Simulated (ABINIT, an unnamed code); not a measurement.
Planning a run of ABINIT 10.8.3 on MgH2O2 (C2). The input:

```
acell 3*1.0 Angstrom
rprim 
  2.757685000000 -1.585117000000 -0.000000000000
  2.757685000000 1.585117000000 0.000000000000
  -0.421957000000 0.000000000000 4.872083000000
ntypat 3
znucl 12 1 8
natom 5
typat 1 2 2 3 3
xred 
  0.969525000000 0.030475000000 0.000000000000
  0.192992000000 0.412424000000 0.592471000000
  0.587576000000 0.807008000000 0.407529000000
  0.283862000000 0.341340000000 0.784642000000
  0.658660000000 0.716138000000 0.215358000000
pp_dirpath "pseudos"
pseudos "Mg.upf, H.upf, O.upf"
ecut 38
ngkpt 4 4 2
nshiftk 1
shiftk 0 0 0
kptopt 1
chksymbreak 0
istwfk *1
occopt 1
irdwfk 1
optdriver 3
nband 50
ecuteps 4.4
inclvkb 2
awtr 1
symchi 1
indata_prefix "in"
outdata_prefix "out"
tmpdata_prefix "tmp"
```

```sh
OMP_NUM_THREADS=1 mpirun -n 4 abinit run.abi > log
```

Q: Estimate wall time and host memory on 4 MPI ranks of Intel Xeon Platinum 8488C (Sapphire Rapids), shared host.

It took 16 s; on shared hardware allow 8 s to 32 s. Peak host memory was 0.82 GiB.

[Paths, hosts, dates, memory and timing lines, banners, echoed tables and standing remarks are left out of the program output.]

[Logs are printed without paths, hosts, clocks, repeated set-up lines and the standing remarks that a program may print on its own settings, such as how far it seeks lower states.]

[Runs of the session that timed out or met a known fault of the program may be left out.]

[Hosts, paths, dates, database ids (printed as entryN), source tags and the programs' standing remarks are cut or masked in the printed files.]

[G0W0 gaps are taken among the corrected bands and points alone; a level outside them can change the order at an edge.]

[Where the unnamed code stands beside ABINIT at settings called matched, ABINIT's density can come from a denser mesh and the files from another edition; pairs whose starting gaps differed by over 0.03 eV were left out, so agreement reads better than it is.]
